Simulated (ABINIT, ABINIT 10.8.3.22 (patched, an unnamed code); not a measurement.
## H4C (I-43m): G0W0 on several meshes in ABINIT

How does the mesh move the gap of H4C (I-43m)?

Method: LDA and many-body steps on it, plane waves, in ABINIT 10.8.3.22 (patched build).

This is a report of a sequence of runs, with most program output left out.

### Step 1. Set-up

The structure is cubic, space group I-43m (No. 217). The conventional cell has a = 4.958 Å, b = 4.958 Å, c = 4.958 Å, α = 90.00°, β = 90.00°, γ = 90.00°. Nearest to H lie 1 C at 1.09 Å. C has 4 H at 1.09 Å nearest. Farther neighbours are not listed.

Coordinates:

```cif
data_structure
_symmetry_space_group_name_H-M 'I-43m'
_symmetry_Int_Tables_number 217
_cell_length_a 4.9578
_cell_length_b 4.9578
_cell_length_c 4.9578
_cell_angle_alpha 90.000
_cell_angle_beta 90.000
_cell_angle_gamma 90.000
_cell_volume 121.87
loop_
_atom_site_label
_atom_site_type_symbol
_atom_site_symmetry_multiplicity
_atom_site_Wyckoff_symbol
_atom_site_fract_x
_atom_site_fract_y
_atom_site_fract_z
_atom_site_occupancy
H1 H 8 c 0.37316 0.37316 0.62684 1
C1 C 2 a 0.00000 0.00000 0.00000 1
```

The cell and positions are those that the Materials Project relaxed with its own functionals (PBE, PBE+U or r2SCAN), kept fixed.

### Step 2. Empty states on the mesh, 4×4×4 mesh, 113 bands

This step: ABINIT 10.8.3.22 (patched build); DFT, LDA, plane waves, norm-conserving pseudopotentials.

The sums over transitions need many empty states on a uniform mesh; this step solves for them.

run.abi

```
acell 3*1.0 Angstrom
rprim 
  -2.478924680900 2.478924680900 2.478924680900
  2.478924680900 -2.478924680900 2.478924680900
  2.478924680900 2.478924680900 -2.478924680900
ntypat 2
znucl 1 6
natom 5
typat 1 1 1 1 2
xred 
  0.000000000000 0.000000000000 0.746312870000
  0.746312870000 0.000000000000 0.000000000000
  0.000000000000 0.746312870000 0.000000000000
  0.253687130000 0.253687130000 0.253687130000
  0.000000000000 0.000000000000 0.000000000000
pp_dirpath "pseudos"
pseudos "H.upf, C.upf"
ecut 37
ngkpt 4 4 4
nshiftk 1
shiftk 0 0 0
kptopt 1
chksymbreak 0
iscf -2
irdden 1
istwfk *1
nband 113
nbdbuf 10
tolwfr 1e-09
nstep 60
prtvol 0
indata_prefix "in"
outdata_prefix "out"
tmpdata_prefix "tmp"
```

Launch:

```console
$ abinit run.abi > log
```

The job ended after 89 s (1 MPI rank of Arm Neoverse V2, shared host; peak memory 0.13 GiB).

This step gave:

- gap: 7.292 eV
- k of the valence top: 0, 0, 0
- k of the conduction bottom: 0, 0, 0
- least direct gap: 7.292 eV
- k points computed: 8
- lowest point of the top converged band, above the valence top: 79.5168 eV

On this mesh the gap is 7.292 eV.

The density comes from a self-consistent run that is not shown.

### Step 3. Screening, 4×4×4 mesh, 44 bands, screening to 114.3 eV

The RPA dielectric matrix is built and inverted for each q.

This step: RPA screening on LDA, plane waves, norm-conserving pseudopotentials.

run.abi: that of step 2 with these lines changed.

```diff
@@ -23,10 +23,11 @@
 chksymbreak 0
-iscf -2
-irdden 1
 istwfk *1
-nband 113
-nbdbuf 10
-tolwfr 1e-09
-nstep 60
-prtvol 0
+occopt 1
+irdwfk 1
+optdriver 3
+nband 44
+ecuteps 4.2
+inclvkb 2
+awtr 1
+symchi 1
 indata_prefix "in"
```

Launch:

```console
$ abinit run.abi > log
```

Run time: 10 s. Hardware: 1 MPI rank; peak memory 0.18 GiB.

Numbers from this step:

```yaml
eps_infinity_with_local_fields_on_this_mesh_along_the_program_s_q_direction: 1.608
the_same_without_local_fields: 1.814
plasma_frequency: 13.45 eV
plane_waves_in_the_screening_matrix: 177
```

Local fields lower ε∞ by 11 %.

### Step 4. 4×4×4

The self-energy is evaluated for the states that the input lists, and the levels follow from it, in one-shot runs by the linearised quasiparticle equation.

This step: G0W0 on LDA, plane waves, norm-conserving pseudopotentials.

run.abi: that of step 3 with these lines changed.

```diff
@@ -26,8 +26,15 @@
 irdwfk 1
-optdriver 3
+optdriver 4
 nband 44
+gwcalctyp 0
+ecutsigx 37
+symsigma 1
+nkptgw 1
+kptgw 
+  0.0000000000 0.0000000000 0.0000000000
+bdgw 
+  2 8
 ecuteps 4.2
-inclvkb 2
-awtr 1
-symchi 1
+irdscr 1
+ppmodel 1
 indata_prefix "in"
```

Launch:

```console
$ abinit run.abi > log
```

Elapsed: 5 s, on 1 MPI rank; peak memory 0.19 GiB.

Numbers from this step:

```
G0W0 gap on the points computed              : 11.67 eV
starting gap on the mesh                     : 7.292 eV
k of the valence top                         : 0, 0, 0
k of the conduction bottom                   : 0, 0, 0
Z at the valence top                         : 0.842
Z at the conduction bottom                   : 0.898
least direct G0W0 gap on the computed points : 11.67 eV
```

The gap on the mesh goes from 7.29 eV to 11.67 eV, a correction of +4.37 eV.

### Step 5. Empty states on the mesh, 2×2×2 mesh, 48 bands

This step: DFT, LDA, plane waves, norm-conserving pseudopotentials.

run.abi: that of step 4 with these lines changed.

```diff
@@ -18,3 +18,3 @@
 ecut 37
-ngkpt 4 4 4
+ngkpt 2 2 2
 nshiftk 1
@@ -23,18 +23,10 @@
 chksymbreak 0
+iscf -2
+irdden 1
 istwfk *1
-occopt 1
-irdwfk 1
-optdriver 4
-nband 44
-gwcalctyp 0
-ecutsigx 37
-symsigma 1
-nkptgw 1
-kptgw 
-  0.0000000000 0.0000000000 0.0000000000
-bdgw 
-  2 8
-ecuteps 4.2
-irdscr 1
-ppmodel 1
+nband 48
+nbdbuf 4
+tolwfr 1e-09
+nstep 60
+prtvol 0
 indata_prefix "in"
```

Launch:

```console
$ abinit run.abi > log
```

Run time: 10 s. Hardware: 1 MPI rank; peak memory 0.07 GiB.

Numbers from this step:

| Item | Value |
| --- | --- |
| gap | 7.292 eV |
| k of the valence top | 0, 0, 0 |
| k of the conduction bottom | 0, 0, 0 |
| least direct gap | 7.292 eV |
| k points computed | 3 |
| lowest point of the top converged band, above the valence top | 45.69 eV |

On this mesh the gap is 7.292 eV.

### Step 6. Screening, 2×2×2 mesh, 44 bands, screening to 114.3 eV

This step: RPA screening on LDA, plane waves, norm-conserving pseudopotentials.

run.abi: that of step 5 with these lines changed.

```diff
@@ -23,10 +23,11 @@
 chksymbreak 0
-iscf -2
-irdden 1
 istwfk *1
-nband 48
-nbdbuf 4
-tolwfr 1e-09
-nstep 60
-prtvol 0
+occopt 1
+irdwfk 1
+optdriver 3
+nband 44
+ecuteps 4.2
+inclvkb 2
+awtr 1
+symchi 1
 indata_prefix "in"
```

Launch:

```console
$ abinit run.abi > log
```

Run time: 2.3 s. Hardware: 1 MPI rank; peak memory 0.11 GiB.

This step gave:

```
ε∞ with local fields, on this mesh, along the program's q direction : 1.675
the same without local fields                                       : 1.890
plasma frequency                                                    : 13.45 eV
plane waves in the screening matrix                                 : 177
```

### Step 7. 2×2×2

This step: G0W0 on LDA, plane waves, norm-conserving pseudopotentials.

run.abi: that of step 6 with these lines changed.

```diff
@@ -26,8 +26,15 @@
 irdwfk 1
-optdriver 3
+optdriver 4
 nband 44
+gwcalctyp 0
+ecutsigx 37
+symsigma 1
+nkptgw 1
+kptgw 
+  0.0000000000 0.0000000000 0.0000000000
+bdgw 
+  2 8
 ecuteps 4.2
-inclvkb 2
-awtr 1
-symchi 1
+irdscr 1
+ppmodel 1
 indata_prefix "in"
```

Launch:

```console
$ abinit run.abi > log
```

It took 2.7 s on 1 MPI rank; peak memory 0.12 GiB.

This step gave:

| Item | Value |
| --- | --- |
| G0W0 gap on the points computed | 11.37 eV |
| starting gap on the mesh | 7.292 eV |
| k of the valence top | 0, 0, 0 |
| k of the conduction bottom | 0, 0, 0 |
| Z at the valence top | 0.846 |
| Z at the conduction bottom | 0.899 |
| least direct G0W0 gap on the computed points | 11.37 eV |

Against G0W0 in ABINIT (4×4×4 mesh, 44 bands, screening to 114.3 eV, Godby-Needs plasmon pole), the gap moves by −0.297 eV.

### Step 8. Side by side

Times are wall times on 1 MPI rank of Arm Neoverse V2, shared host, good to a factor of about two. A run's time includes the screening step that it read.

| run | mesh | bands | screening cutoff (eV) | DFT gap (eV) | gap on the mesh (eV) | direct (eV) | ε∞ used | time |
| --- | --- | --- | --- | --- | --- | --- | --- | --- |
| 4×4×4 | 4×4×4 | 44 | 114.3 | 7.292 | 11.667 | 11.667 | 1.61 | 15 s |
| 2×2×2 | 2×2×2 | 44 | 114.3 | 7.292 | 11.370 | 11.370 | 1.67 | 5 s |

### Step 9. What came out

- 4×4×4: 11.667 eV
- 2×2×2: 11.370 eV
- known limits: not at the basis limit; coarse k mesh

In words: 2×2×2: −0.297 eV against 4×4×4. Bands and cutoff are finite, so the gap is not at the basis limit. The miss can reach some tenths of an eV and take either sign; the mesh is an error of its own. In the G0W0 runs levels were corrected at 1 k point alone, so a gap called «on the mesh» is the least over those, and an edge elsewhere would be missed.

[Paths, hosts, dates, memory and timing lines, banners, echoed tables and standing remarks are left out of the program output.]

[Logs are printed without paths, hosts, clocks, repeated set-up lines and the standing remarks that a program may print on its own settings, such as how far it seeks lower states.]

[Runs of the session that timed out or met a known fault of the program may be left out.]

[Hosts, paths, dates, database ids (printed as entryN), source tags and the programs' standing remarks are cut or masked in the printed files.]

[G0W0 gaps are taken among the corrected bands and points alone; a level outside them can change the order at an edge.]

[Where the unnamed code stands beside ABINIT at settings called matched, ABINIT's density can come from a denser mesh and the files from another edition; pairs whose starting gaps differed by over 0.03 eV were left out, so agreement reads better than it is.]
